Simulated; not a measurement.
# Magnetic state of GdAl8Fe4 from several starts, part 2 of 2

Wanted: the moments of GdAl8Fe4 and the energy of each order that was tried.

Plane-wave spin-polarised DFT; first run at PBE with U = 6 eV on Gd f; each input names its own settings.

So far. Step 2 (Order 1, typed as ferro +++++): The run ends ferromagnetic, with moments up to 7.03 μB. Step 4 (Start 3: ferri +−−−−): The run ends ferrimagnetic, with moments up to 7.15 μB, 5.46 meV an atom below the first run in free energy.

**5. Order 4, typed as ferri ++−−−**

Level of this step: PBE with U = 6 eV on Gd f; plane-wave spin-polarised DFT, collinear, default PAW files, self-consistent single point.

input.yaml

```yaml
crystal:
  lattice:
    - [-4.442544, 4.442544, 2.551876]
    - [4.442544, -4.442544, 2.551876]
    - [4.442544, 4.442544, -2.551876]
  atoms:
    - { symbol: Gd, position: [0.0, 0.0, 0.0], spin: 7.0 }
    - { symbol: Al, position: [0.339767, 0.0, 0.339767] }
    - { symbol: Al, position: [0.660233, 0.0, 0.660233] }
    - { symbol: Al, position: [0.0, 0.660233, 0.660233] }
    - { symbol: Al, position: [0.0, 0.339767, 0.339767] }
    - { symbol: Al, position: [0.279533, 0.5, 0.779533] }
    - { symbol: Al, position: [0.720467, 0.5, 0.220467] }
    - { symbol: Al, position: [0.5, 0.720467, 0.220467] }
    - { symbol: Al, position: [0.5, 0.279533, 0.779533] }
    - { symbol: Fe, position: [0.0, 0.0, 0.5], spin: 2.8 }
    - { symbol: Fe, position: [0.5, 0.5, 0.5], spin: -2.8 }
    - { symbol: Fe, position: [0.0, 0.5, 0.0], spin: -2.8 }
    - { symbol: Fe, position: [0.5, 0.0, 0.0], spin: -2.8 }
magnetization:
  spin_polarized: true
kpoints:
  mp_grid: { grid: [10, 10, 10] }
hamiltonian:
  xc: pbe
  hubbard: { sites: [{ species: Gd, l: f, u_eff: 6.0 }] }
scf:
  occupations: { method: fermi_dirac, width: 0.1 }
  lower_state_search: "off"
checkpoint:
  write: ground.run
  compress: false
  write_wavefunctions: false
  write_every: 100000
```

On the command line:

```sh
$ dft run input.yaml --threads 4 --pin off --max-ram 15360MiB --backend cpu --events-out ev --progress --plain --runs-dir out
```

Numbers of over 12 decimals in the logs are rounded to 6 here.

Log:

```text
Gd: projections on atomic orbitals take those of the free atom [Kr 4d10] 4f7 5s2 5p6 5d1 6s2, of charge +0.00 (hamiltonian.pseudopotentials.projection_atoms); the dataset's partial waves leave at most 2.5e-4 of an orbital's norm unspanned inside its sphere
Al: projections on atomic orbitals take those of the free atom [Ne] 3s2 3p1, of charge +0.00 (hamiltonian.pseudopotentials.projection_atoms); the dataset's partial waves leave at most 3.3e-8 of an orbital's norm unspanned inside its sphere
[...]
SCF iter  55: F=—  HF=-31559.048458 eV  |F-HF|=—  |Δ(HF+E_count)|=   1.62e-5  Δρ=4.84e-5 (↑4.82e-5 ↓4.84e-5)  dr2=2.74e-7  dr2_m=4.15e-6  M=4.244 μB ∫|m|=13.200 μB  β_m=0.66  ethr=4.72e-10  ⟨swp⟩=2.6  Hψ=73150  notcnv=0  defer=3554
SCF iter  56: F=—  HF=-31559.048421 eV  |F-HF|=—  |Δ(HF+E_count)|=   3.67e-5  Δρ=3.01e-5 (↑3.01e-5 ↓2.91e-5)  dr2=7.59e-7  dr2_m=1.44e-6  M=4.241 μB ∫|m|=13.200 μB  β_m=1.00  ethr=2.59e-10  ⟨swp⟩=3.2  Hψ=101607  notcnv=0  defer=3554
Error: SIGTERM received: cancelled by the caller after 56 completed SCF iterations
```

The job ended after 12 min (4 threads of Arm Neoverse V1, shared host; peak memory 6.3 GiB).

Residual by cycle:

cycle, log10 residual and a bar from the least value:
```
        1        1.1 ##############################
        6       -0.5 #######################
       11       -1.5 ###################
       16       -0.8 ######################
       21       -1.0 ######################
       26       -1.6 ###################
       31       -3.7 ##########
       36       -5.3 ###
       41       -6.1 
       46       -5.5 ##
       51       -5.8 #
       56       -6.1
```

The run was cut off at its time limit.

After 56 cycles the residual stands at 7.6e-7.

The program's message: “Error: SIGTERM received: cancelled by the caller after 56 completed SCF iterations”

**6. Start 5: ferri ++++−**

Edit input.yaml of step 5 so:

```diff
@@ -16,4 +16,4 @@
     - { symbol: Fe, position: [0.0, 0.0, 0.5], spin: 2.8 }
-    - { symbol: Fe, position: [0.5, 0.5, 0.5], spin: -2.8 }
-    - { symbol: Fe, position: [0.0, 0.5, 0.0], spin: -2.8 }
+    - { symbol: Fe, position: [0.5, 0.5, 0.5], spin: 2.8 }
+    - { symbol: Fe, position: [0.0, 0.5, 0.0], spin: 2.8 }
     - { symbol: Fe, position: [0.5, 0.0, 0.0], spin: -2.8 }
```

Log:

```text
Gd: projections on atomic orbitals take those of the free atom [Kr 4d10] 4f7 5s2 5p6 5d1 6s2, of charge +0.00 (hamiltonian.pseudopotentials.projection_atoms); the dataset's partial waves leave at most 2.5e-4 of an orbital's norm unspanned inside its sphere
Al: projections on atomic orbitals take those of the free atom [Ne] 3s2 3p1, of charge +0.00 (hamiltonian.pseudopotentials.projection_atoms); the dataset's partial waves leave at most 3.3e-8 of an orbital's norm unspanned inside its sphere
[...]
SCF iter  58: F=—  HF=-31559.012267 eV  |F-HF|=—  |Δ(HF+E_count)|=   7.66e-6  Δρ=1.08e-4 (↑1.07e-4 ↓1.08e-4)  dr2=3.76e-6  dr2_m=2.01e-5  M=10.057 μB ∫|m|=12.971 μB  β_m=0.11  ethr=8.24e-10  ⟨swp⟩=2.0  Hψ=68201  notcnv=0  defer=3761
SCF iter  59: F=—  HF=-31559.012256 eV  |F-HF|=—  |Δ(HF+E_count)|=   1.13e-5  Δρ=1.05e-4 (↑9.98e-5 ↓1.05e-4)  dr2=8.36e-7  dr2_m=1.88e-5  M=10.057 μB ∫|m|=12.970 μB  β_m=1.00  ethr=8.24e-10  ⟨swp⟩=2.0  Hψ=69067  notcnv=0  defer=3761
Error: SIGTERM received: cancelled by the caller after 59 completed SCF iterations
```

It took 12 min on 4 threads; peak memory 6.2 GiB.

Residual by cycle:

cycle, log10 residual and a bar from the least value:
```
        1        1.1 ##############################
        6       -1.4 ###################
       12       -1.1 #####################
       17       -1.7 ###################
       22       -1.5 ###################
       27       -2.5 ###############
       33       -3.5 ###########
       38       -4.0 #########
       43       -5.4 ###
       48       -5.3 ###
       54       -5.3 ###
       59       -6.1
```

The run was cut off at its time limit.

After 59 cycles the residual stands at 8.4e-7.

The program's message: “Error: SIGTERM received: cancelled by the caller after 59 completed SCF iterations”

**7. The states side by side**

Lowest of the starts tried; no proof of the ground state. Ranking, by row:

```tsv
typed order	final state	order kept	energy over the lowest (meV an atom)	energy (meV a magnetic atom)	largest moment (μB)	net moment (μB a cell)	atoms
ferri +----	ferrimagnetic	yes	0	0	7.149	1.203	13
ferro +++++	ferromagnetic	yes	5.463	14.2	7.025	12.99	13
```

**8. Results**

| Property | Result |
| --- | --- |
| lowest state found | ferrimagnetic (typed ferri +−−−−) |
| largest site moment in that state | 7.15 μB |
| net moment a cell in that state | 1.2 μB |
| next state | ferromagnetic, 14.2 meV a magnetic atom higher |

What this shows: Of the runs that finished, the ferrimagnetic state from the start «ferri +−−−−» lies lowest, with moments up to 7.15 μB, 14 meV a magnetic atom below the next, a ferromagnetic state. The moments on Gd and Fe change by no more than 3 % between the orders, so they keep their size. Not in the ranking, since the run did not finish: «ferri ++−+−», «ferri ++−−−» and «ferri ++++−».

What this leaves open: Only free energies at a smearing of 0.1 eV are compared; with states at the Fermi level the differences shift at zero width. Only 2 distinct collinear end states were compared; further patterns, canted and longer-period orders are not in the ranking. The cell is a computed entry of a database, at its computed volume; whether it is the phase that this substance takes at low temperature was not checked, so the results belong to this structure alone. The program's own search for lower states was off in the run that this rests on. The 4f shell is half filled, so it carries no orbital moment to first order.

[Logs and program files are shortened in this print: banners, set-up blocks, solver, clock and traceback lines can be left out without a mark of their own.]

[Logs are printed without paths, hosts, clocks, repeated set-up lines and the standing remarks that a program may print on its own settings, such as how far it seeks lower states.]

[Hosts, paths, dates, database ids (printed as entryN), source tags and the programs' standing remarks are cut or masked in the printed files.]

[Where a cell is said to come from a database of computed structures, the database is the Materials Project.]
